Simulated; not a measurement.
**Cs with Rb on a Cs site: spectral function in the small cell's zone**

Wanted: the spectral function A(k,E) of Cs with Rb on a Cs site along the parent's path. Spin–orbit coupling is left out of the bands unless a step names it.

Program: an electronic-structure code. Level of theory: DFT, LDA, plane-wave PAW, default files, scalar-relativistic. Results are calculated unless marked as measured.

Most raw output is cut from this account.

## 1. The host crystal

It takes space group Im-3m (No. 229, cubic). Conventional cell: a = 6.067 Å, b = 6.067 Å, c = 6.067 Å, α = 90.00°, β = 90.00°, γ = 90.00°.

## 2. The host crystal

The perfect host is the reference for the supercell.

File input.yaml:

```yaml
crystal:
  lattice:
    - [-3.0335, 3.0335, 3.0335]
    - [3.0335, -3.0335, 3.0335]
    - [3.0335, 3.0335, -3.0335]
  atoms:
    - { symbol: Cs, position: [0.0, 0.0, 0.0] }
kpoints:
  mp_grid: { grid: [6, 6, 6] }
scf:
  occupations: { method: fermi_dirac, width: 0.05 }
  n_extra_bands: 4
hamiltonian:
  xc: lda
  pseudopotentials: { kind: paw }
output:
  forces: true
  stress: true
```

Run with:

```sh
$ dft run input.yaml --threads 2 --pin off --max-ram 6144MiB --backend cpu --events-out ev --progress --plain --runs-dir out
```

Wall time 0.68 s (2 threads of Arm Neoverse V1, shared host); peak memory 0.33 GiB.

Numbers from this step:

| Property | Result |
| --- | --- |
| free energy | -5504.8465 eV |
| energy at zero smearing | -5504.8372 eV |
| smearing term TS | 0.01845 eV |
| Fermi energy | 2.124 eV |
| symmetry operations | 48 |
| pressure | -0.2846 GPa |

The run ends at a pressure of -0.28 GPa.

## 3. Relaxing the atoms

System of this step: Cs15Rb. The cell holds 16 atoms: 15 Cs and 1 Rb. Its edges and angles: a = 13.223 Å, b = 13.223 Å, c = 13.223 Å, α = 118.3°, β = 80.9°, γ = 118.3°. It derives from Cs. How the cell was made: dopant; site: Cs; dopant: Rb. Nearest the centre at fractional (0.438, 0.125, 0.938): Rb3 at 0.00 Å, Cs2 at 5.25 Å, Cs4 at 5.25 Å, Cs5 at 5.25 Å, Cs14 at 5.25 Å, Cs11 at 5.25 Å, Cs7 at 5.25 Å, Cs16 at 5.25 Å.

Atoms near a foreign or missing neighbour move off the ideal sites, so they are relaxed first.

File input.yaml:

```yaml
crystal:
  lattice:
    - [-9.1005, 9.1005, 3.0335]
    - [9.1005, -3.0335, 9.1005]
    - [3.0335, 9.1005, -9.1005]
  atoms:
    - { symbol: Cs, position: [0.0, 0.0, 0.0] }
    - { symbol: Cs, position: [0.5, 0.0, 0.5] }
    - { symbol: Rb, position: [0.4375, 0.125, 0.9375] }
    - { symbol: Cs, position: [0.375, 0.25, 0.375] }
    - { symbol: Cs, position: [0.3125, 0.375, 0.8125] }
    - { symbol: Cs, position: [0.25, 0.5, 0.25] }
    - { symbol: Cs, position: [0.1875, 0.625, 0.6875] }
    - { symbol: Cs, position: [0.125, 0.75, 0.125] }
    - { symbol: Cs, position: [0.0625, 0.875, 0.5625] }
    - { symbol: Cs, position: [0.9375, 0.125, 0.4375] }
    - { symbol: Cs, position: [0.875, 0.25, 0.875] }
    - { symbol: Cs, position: [0.8125, 0.375, 0.3125] }
    - { symbol: Cs, position: [0.75, 0.5, 0.75] }
    - { symbol: Cs, position: [0.6875, 0.625, 0.1875] }
    - { symbol: Cs, position: [0.625, 0.75, 0.625] }
    - { symbol: Cs, position: [0.5625, 0.875, 0.0625] }
kpoints:
  mp_grid: { grid: [4, 4, 4] }
scf:
  occupations: { method: fermi_dirac, width: 0.05 }
  n_extra_bands: 18
hamiltonian:
  xc: lda
  pseudopotentials: { kind: paw }
output:
  forces: true
relax:
  f_tol: 0.04
  max_steps: 40
```

Elapsed: 3.7 min, on 2 threads; peak memory 4.1 GiB.

No atom moved by 0.005 Å in the relaxation.

This step gave:

```
free energy             : -85743.5118 eV
energy at zero smearing : -85743.4242 eV
smearing term TS        : 0.1751 eV
Fermi energy            : 2.048 eV
symmetry operations     : 4
```

## 4. Unfolding onto the small cell

The supercell folds the bands of 16 small cells together. Projecting each state on the small cell's wave vectors undoes that and gives the initial-state part of what angle-resolved photoemission maps, without matrix elements.

Edit input.yaml of step 3 so:

```diff
@@ -26,3 +26,3 @@
   occupations: { method: fermi_dirac, width: 0.05 }
-  n_extra_bands: 18
+  n_extra_bands: 83
 hamiltonian:
@@ -32,4 +32,24 @@
   forces: true
-relax:
-  f_tol: 0.04
-  max_steps: 40
+  stress: true
+  dos:
+    projected: true
+    de: 0.05
+    e_range: [-30, 12]
+    method: { smearing: { sigma: 0.1, scheme: gaussian } }
+  eigenstates:
+    kpoints:
+      - [0.0, 0.0, 0.0]
+      - [0.15, -0.05, 0.15]
+      - [0.3, -0.1, 0.3]
+      - [0.45, -0.15, 0.45]
+      - [-0.4, -0.2, -0.4]
+      - [-0.25, -0.25, -0.25]
+      # [... 30 more points ...]
+      - [0.125, -0.125, -0.375]
+      - [0.0625, -0.3125, -0.1875]
+    e_range: [-9.0, 4.0]
+    unfold: { supercell_matrix: [[2, -1, 0], [1, 3, 1], [0, -1, 2]] }
+  write_density: true
+  write_potential: true
+  elf: true
+  volumetric_format: npy
```

Elapsed: 18 min, on 2 threads; peak memory 5.4 GiB.

Numbers from this step:

| Quantity | Value |
| --- | --- |
| pressure | -0.3182 GPa |
| zero of energy | Fermi level |
| share of occupied states in no projected shell | 0.0028 of the occupied states in the window |
| DOS at the Fermi level | 21.58 states/eV/cell |

A(k,E), total over k along the path and E. Zero: Fermi level.

Ten even steps from '_' (0.00 eV⁻¹) to '@' (3.48 eV⁻¹), each cell a mean:
```
##==::++--..--==--::::==##%%######@@##==..::####==----..----
**%%++--++%%@@##==..::....==******::__::..::::::==##==::::..
**##@@%%**==....==++::__..++##**##--____--::____....::::____
__....==::______..::----++--..__..++++::........::......::--
________----::::--------::__________--**@@@@%%%%==::++%%++--
________..==****++++::..______________::--::==--==++==----::
________::________..----..__________..::________________::--
______::________________::________..::______________________
__..--..__________________--..__..::________________________
--::________________________::--::__________________________
____________________________________________________________
____________________________________________________________
____________________________________________________________
____________________________________________________________
____________________________________________________________
____________________________________________________________
____________________________________________________________
____________________________________________________________
____________________________________________________________
____________________________________________________________
____________________________________________________________
____________________________________________________________
```
Columns: k along the path (Å⁻¹) from 0 to 4.81 (not evenly spaced); rows upwards: E (eV) from -8.7 to 3.59.

Peaks of A(k,E) at the labelled points: for each region the eleven nearest the zero at most, each over 6 % of that point's highest, and the highest may be left out; weight and spread sum the levels within three half widths or 0.3 eV, so near peaks share levels. Peaks of the spectral function:

```csv
point,weight on,E (eV),A (1/eV),weight near the peak,rms spread of levels (eV)
Γ,total,-1.72,2.128,0.998,0
Γ,total,2.5,5.688,2.936,0.078
Γ,total,3.38,3.893,1.928,0.072
H,total,0.68,4.123,1.986,0.042
H,total,3.06,6.3,3,0.031
N,total,0.02,2.171,0.993,0.014
N,total,0.96,2.247,1.005,0.035
N,total,1.64,2.03,0.995,0.09
N,total,3.18,2.106,1.005,0.072
P,total,1.04,6.165,2.968,0.036
P,total,2.28,2.212,0.998,0.036
```

The DOS has structure finer than the step of the table below, so its rows give means over 2 eV, whole bins alone (the curve runs from -30.0 to 3.62 eV). Peaks (eV: height): total -23.9: 156, -10.6: 375; Cs 5p -10.6: 374; Cs 6s 0.0: 18.5; Cs 6p* 1.0: 54.8, 3.2: 61.6; Rb 4p -13.0: 29.6.

* holds the states left over by the projection beside any projected weight of its own, shared among the starred shells. Table of DOS by E, zero at the Fermi level; means over each step; 7 of 9 lines; values in states/eV/cell:

```csv
E (eV),total,Cs 5p,Cs 6s,Cs 6p*,Rb 4p,Rb 5s,Rb 5p*
-28,0.901,0,0.00185,0,0,3.6e-5,0
-26,0,0,0,0,0,0,0
-24,15.0,0,0.0587,0,0,0.00300,0
-22,0,0,0,0,0,0,0
-20,0,0,0,0,0,0,0
-18,0,0,0,0,0,0,0
-16,0,0,0,0,0,0,0
-14,0.942,0,0.00217,0,0.939,0,0
-12,2.06,0.00113,0.00474,0,2.05,0,0
-10,45.0,44.8,0.181,0.00483,0,0.00996,7.7e-4
-8,0,0,0,0,0,0,0
-6,0,0,0,0,0,0,0
-4,0,0,0,0,0,0,0
-2,1.67,0,1.53,0.0300,0,0.109,0.00121
0,19.2,0,11.0,6.99,0,0.729,0.461
2,37.8,0,1.25,34.2,0,0.0905,2.28
```

This run's widths, added to any smearing of the DOS itself: Gaussian 0.2 eV, Lorentzian 0.2 eV plus 0.03 an eV of depth. The intensity by binding energy, zero at the Fermi level; values in % of the maximum within 13 eV:

```
binding energy (eV)  21.2 eV  150 eV  1486.7 eV  5414.7 eV  8047.8 eV
                  0   0.0977    1.43      0.690      0.913       1.09
                  2    0.107   0.228      0.165      0.182      0.198
                  4    0.179   0.228      0.206      0.209      0.214
                  6    0.368   0.426      0.402      0.403      0.408
                  8     1.15    1.23       1.20       1.19       1.20
                 10     19.6    19.7       19.7       19.7       19.7
                 12        -    5.18       4.83       4.53       4.47
                 14        -    1.69       1.37       1.13       1.09
                 16        -   0.549      0.436      0.439      0.460
                 18        -   0.485      0.330      0.380      0.428
                 20        -   0.789      0.461      0.596      0.707
                 22        -    2.83       1.52       2.09       2.55
                 24        -    43.0       22.7       31.7       39.0
                 26        -    2.35       1.25       1.71       2.09
                 28        -    1.81      0.893       1.13       1.33
```

Maxima picked by a test of local sharpness, so broad peaks and shoulders can be missing; peaks within 0.45 eV of a curve's cut are left out. Valence peaks, by row:

```csv
photon energy (eV),binding energy (eV),height (% of the maximum within 13 eV),main shell,its share (%)
21.2,10.6,100,Cs 5p,100
150,28.85,4.521,Rb 4s,90.4
150,23.9,45.63,Cs 5s,99.75
150,12.95,12.15,Rb 4p,87.52
150,10.6,100,Cs 5p,99.69
1487,23.9,24.09,Cs 5s,99.67
1487,12.95,8.974,Rb 4p,83.58
1487,10.6,100,Cs 5p,99.81
5415,23.9,33.65,Cs 5s,99.75
5415,12.95,5.867,Rb 4p,74.55
5415,10.6,100,Cs 5p,99.84
8048,23.9,41.33,Cs 5s,99.78
8048,12.95,5.174,Rb 4p,70.86
8048,10.6,100,Cs 5p,99.83
```

Sums over each group's atoms; left-over states aren't shared out by site. Site centres, by row:

```
group  element  shell  occupied states  centre of occupied part (eV)  centre up to the window's top (eV)
  Cs1       Cs     5s            7.967                        -23.88                              -23.88
  Cs1       Cs     6s            3.923                        -1.049                             -0.1613
  Cs1       Cs     5p             23.9                        -10.61                              -10.61
  Rb3       Rb     4s            1.996                        -28.88                              -28.88
  Rb3       Rb     5s            1.119                       -0.8948                             -0.1621
  Rb3       Rb     4p            5.985                        -12.95                              -12.95
  Cs5       Cs     5s            3.984                        -23.88                              -23.88
  Cs5       Cs     6s            1.963                        -1.048                             -0.1605
  Cs5       Cs     5p            11.95                        -10.61                              -10.61
  Cs6       Cs     5s            7.966                        -23.88                              -23.88
  Cs6       Cs     6s            3.936                        -1.063                             -0.1793
  Cs6       Cs     5p            23.89                        -10.61                              -10.61
  Cs7       Cs     5s            3.984                        -23.88                              -23.88
  Cs7       Cs     6s            1.952                        -1.053                             -0.1603
  Cs7       Cs     5p            11.95                        -10.61                              -10.61
  Cs9       Cs     5s            3.983                        -23.88                              -23.88
  Cs9       Cs     6s            1.959                        -1.068                             -0.1789
  Cs9       Cs     5p            11.95                        -10.61                              -10.61
 Cs10       Cs     5s            1.992                        -23.87                              -23.87
 Cs10       Cs     6s            1.002                        -1.051                             -0.1838
 Cs10       Cs     5p            5.973                         -10.6                               -10.6
```

Window up to 3.6 eV. Shell moments, by row:

```csv
element,shell,occupied states an atom,centre of occupied part (eV),rms width of occupied part (eV),centre up to the window's top (eV),rms width up to the window's top (eV)
Cs,5s,1.992,-23.88,0.07233,-23.88,0.07233
Cs,6s,0.9824,-1.056,2.673,-0.1697,2.213
Cs,5p,5.974,-10.61,0.08895,-10.61,0.08895
Cs,6p*,0.04216,-0.56,1.308,2.274,1.001
Rb,4s,1.996,-28.88,0.07217,-28.88,0.07217
Rb,5s,1.119,-0.8948,2.202,-0.1621,1.991
Rb,4p,5.985,-12.95,0.07409,-12.95,0.07409
Rb,5p*,0.03479,-0.8088,2.145,2.276,1.006
```

Valence density in the ac plane at fractional y = 0.125, through the centre, with atoms of Rb and Cs within 0.45 Å of it. It is the smooth field of the valence electrons, not physical close to the nuclei.

Ten steps, logarithmic in the rise over the least value, from '0' (0.0 e/Å³) to '9' (2.0 e/Å³), each cell a mean:
```
2222210000013699998520000000000000001
0010000000013699999631000000111110000
0000000000002479998531000001233321000
0000000000000135664310000012345542100
0000000000000001111000000002345543100
0000000000000000000000000001233332100
0000000000000000000000000000011111000
0000000000000000000000000000000000000
0000000000000000011222100000000000000
0000000000000000123444320000000000000
1000000000000000124555421000001233432
4210000000000000013444421000012467776
7420000000000000001223210000013688888
8631000000111100000011000000013688668
7531000012333321000000000000002468888
5310000013455432000000000000000135666
2100000012455432100000000000000011222
0000000001233321000000000000000000000
0000000000011110000000000000000000000
0000000000000000000000000000000000000
2221100000000000000000000000000000001
4443210000000000000000000000000000012
4554320000000123221000000000000000013
3444321000002467764210000000000000012
```
Columns run along a (13.2 Å), rows up along c (13.2 Å). Atoms in or near the plane, at fractional coordinates: Rb at (0.44, 0.94), Cs at (0.94, 0.44).

Electrostatic potential energy in the ac plane at fractional y = 0.125, through the centre, with atoms of Rb and Cs within 0.45 Å of it. With pseudopotentials it is smooth inside the atoms' cores, unlike the true potential.

Values in eV, 13 rows by 16 columns, each cell a mean:
```
  2   2   3   4   4  -2 -20 -20  -5   3   4   4   3   3   4   3
  4   4   4   4   4   1 -10 -14  -3   3   4   3   0  -1   2   4
  4   4   4   4   4   4   3   2   3   4   4   3   0  -3   1   4
  4   4   4   4   4   4   4   4   4   4   4   4   3   2   3   4
  4   4   4   4   4   4   4   3   2   2   4   4   4   4   4   4
  3   4   4   4   4   4   4   2  -2  -1   2   4   4   3   1   2
 -3   3   4   4   4   4   4   3   0   0   2   4   3  -3 -17 -16
-10   2   4   3   2   2   3   4   4   3   4   4   3  -4 -19 -20
  0   3   4   3  -1  -3   1   4   4   4   4   4   4   3  -3  -7
  4   4   4   3   1   0   2   4   4   4   4   4   4   4   4   3
  3   4   4   4   4   3   4   4   4   4   4   4   4   4   4   4
  0   1   3   4   4   4   4   4   4   4   4   4   4   4   4   2
 -2  -2   2   4   4   2  -4  -3   2   4   4   4   4   4   4   2
```
Columns run along a (13.2 Å; values clipped at the 3rd and 97th percentile), rows up along c (13.2 Å). Atoms in or near the plane, at fractional coordinates: Rb at (0.44, 0.94), Cs at (0.94, 0.44).

ELF in the ac plane at fractional y = 0.125, through the centre, with atoms of Rb and Cs within 0.45 Å of it. It is the smooth field of the valence electrons, not physical close to the nuclei.

Values, 13 rows by 16 columns, each cell a mean:
```
0.14 0.16 0.07 0.18 0.12 0.43 0.71 0.60 0.55 0.10 0.27 0.11 0.08 0.09 0.09 0.08
0.18 0.17 0.20 0.33 0.22 0.18 0.67 0.76 0.45 0.09 0.17 0.08 0.37 0.46 0.17 0.10
0.28 0.32 0.25 0.24 0.31 0.21 0.12 0.14 0.10 0.23 0.21 0.08 0.44 0.65 0.30 0.08
0.31 0.24 0.13 0.12 0.19 0.33 0.30 0.18 0.15 0.21 0.25 0.12 0.09 0.16 0.09 0.12
0.31 0.25 0.14 0.13 0.20 0.28 0.14 0.08 0.18 0.13 0.09 0.23 0.22 0.12 0.11 0.20
0.11 0.22 0.28 0.27 0.32 0.31 0.10 0.21 0.63 0.56 0.13 0.13 0.15 0.11 0.28 0.23
0.51 0.10 0.28 0.24 0.16 0.17 0.12 0.11 0.37 0.40 0.11 0.11 0.08 0.54 0.78 0.74
0.77 0.13 0.14 0.07 0.16 0.19 0.09 0.09 0.09 0.08 0.11 0.22 0.10 0.54 0.65 0.48
0.37 0.09 0.13 0.09 0.50 0.66 0.28 0.08 0.26 0.31 0.31 0.33 0.20 0.14 0.49 0.63
0.10 0.20 0.24 0.08 0.24 0.42 0.20 0.08 0.26 0.28 0.19 0.18 0.25 0.24 0.14 0.10
0.08 0.09 0.17 0.20 0.11 0.09 0.10 0.20 0.31 0.21 0.11 0.11 0.20 0.33 0.23 0.10
0.44 0.34 0.08 0.19 0.32 0.19 0.13 0.18 0.29 0.29 0.18 0.17 0.26 0.32 0.11 0.14
0.60 0.59 0.15 0.13 0.17 0.15 0.49 0.44 0.13 0.24 0.34 0.28 0.27 0.28 0.12 0.17
```
Columns run along a (13.2 Å), rows up along c (13.2 Å). Atoms in or near the plane, at fractional coordinates: Rb at (0.44, 0.94), Cs at (0.94, 0.44).

The spectra weight each projected shell by its atomic cross section (Dirac–Hartree–Slater) and angular factor, for unpolarised light with the analyser at 90° from the beam. Broadening, on top of any smearing of the DOS itself: a Gaussian of 0.2 eV and a Lorentzian of 0.2 eV plus 0.03 times the binding energy (full widths), Fermi edge at 20 K. Curves are cut 10 eV under the photon energy, above any shell that the free atom's threshold puts out of reach, or at the lower edge of the window: 11.2 eV at 21.2 eV, 30 eV at 150 eV, 30 eV at 1486.7 eV, 30 eV at 5414.7 eV and 30 eV at 8047.8 eV. A star in tables and legends marks shells that hold the states left over by the projection (0.3 % of the filled ones), a stand-in for orbitals that the files don't project on. Dipole terms alone, which is rough above 3 keV; no background, satellites or final-state effects.

How the area divides among the shells (%):

| shell | 21.2 eV | 150 eV | 1486.7 eV | 5414.7 eV | 8047.8 eV |
| --- | --- | --- | --- | --- | --- |
| Cs 5s | 0.0 | 37.2 | 25.1 | 32.4 | 37.0 |
| Cs 5p | 99.9 | 51.9 | 66.6 | 61.4 | 57.1 |
| Rb 4s | 0.0 | 3.4 | 2.0 | 2.3 | 2.4 |
| Rb 4p | 0.0 | 6.0 | 5.4 | 2.9 | 2.3 |

States with weight above 0.08 nearest the zero at Γ of the zone, within the window kept, -1.7 to 3.6 eV (levels that the program groups as degenerate share a row):

| E (eV) | weight, total |
| --- | --- |
| -1.72 | 1.00 |
| 2.44 | 0.59 |
| 2.45 | 0.31 |
| 2.51 | 0.95 |
| 2.53 | 0.64 |
| 2.60 | 0.39 |
| 3.37 | 0.71 |
| 3.37 | 0.52 |
| 3.39 | 0.22 |
| 3.40 | 0.10 |

States with weight above 0.08 nearest the zero at H of the zone, within the window kept, -1.7 to 3.6 eV (levels that the program groups as degenerate share a row):

```csv
E (eV),"weight, total"
0.69,0.96
0.69,0.94
3.05,0.97
3.05,0.98
3.05,0.98
```

States with weight above 0.08 nearest the zero at N of the zone, within the window kept, -1.7 to 3.6 eV (levels that the program groups as degenerate share a row):

```csv
E (eV),"weight, total"
0.01,0.49
0.03,0.50
0.94,0.48
0.96,0.49
1.63,0.47
1.69,0.36
3.18,0.39
3.20,0.44
```

States with weight above 0.08 nearest the zero at P of the zone, within the window kept, -1.7 to 3.6 eV (levels that the program groups as degenerate share a row):

| E (eV) | weight, total |
| --- | --- |
| 1.03 | 0.93 |
| 1.03 | 0.89 |
| 1.04 | 0.92 |
| 2.28 | 0.98 |

The largest force component on a free atom is 0.012 eV/Å, so the atoms are at rest for these settings too. At the Fermi level the DOS is 21.58 states/eV a cell, and on the broadened curves Cs 6s holds 86 % of the total there.

## 5. Results

| Item | Value |
| --- | --- |
| least gap of the main run, on its meshes and path | under 0.05 eV or none |
| weight of the stored levels near the edges (6 eV each way at most) held by levels of under half a state | 29 %, in 11.7 levels a point |
| strongest listed peak within 13 eV of the zero, at 1486.7 eV | 10.6 eV binding, mostly Cs 5p |
| strongest listed peak within 13 eV of the zero, at 21.2 eV | 10.6 eV binding, mostly Cs 5p |

What this shows: In Cs with Rb on a Cs site, 48 % of the unfolded weight of the stored levels near the edges (6 eV each way at most) lies in levels of weight 0.8 or more, which follow one band of the small cell, and 29 % in levels under 0.5; close or degenerate levels can share a band's weight without a visible splitting, and the cell has no clear gap on its mesh. At 21.2 eV the valence spectrum has its highest listed peak within 10.8 eV at 10.6 eV (Cs 5p). At 1486.7 eV the valence spectrum has its highest listed peak within 13 eV at 10.6 eV (Cs 5p). The shell named is the one with most of the intensity, cross sections included, not always the one with most states there. In the main run, from 1486.7 eV towards hard X-rays the Cs 5s share grows by 12 points, as its cross section falls more slowly with photon energy than those of the shells it gains on. Spin–orbit coupling is left out, which matters for the heavy atoms here. Point labels of the unfolded spectra are those of the small cell's ideal zone; band tables of other cells use their own zones, and a strained cell shifts the points a little. One cell of 16 atoms and one direction of each star were sampled; over many such cells the split levels would merge into broadened bands.

[Logs are printed without paths, hosts, clocks, repeated set-up lines and the standing remarks that a program may print on its own settings, such as how far it seeks lower states.]

[Hosts, paths, dates, database ids (printed as entryN), source tags and the programs' standing remarks are cut or masked in the printed files.]

[Maps of the electrostatic potential energy from the program leave out the sawtooth potential of an applied field or a dipole correction, so their vacuum need not be flat; work functions include it.]
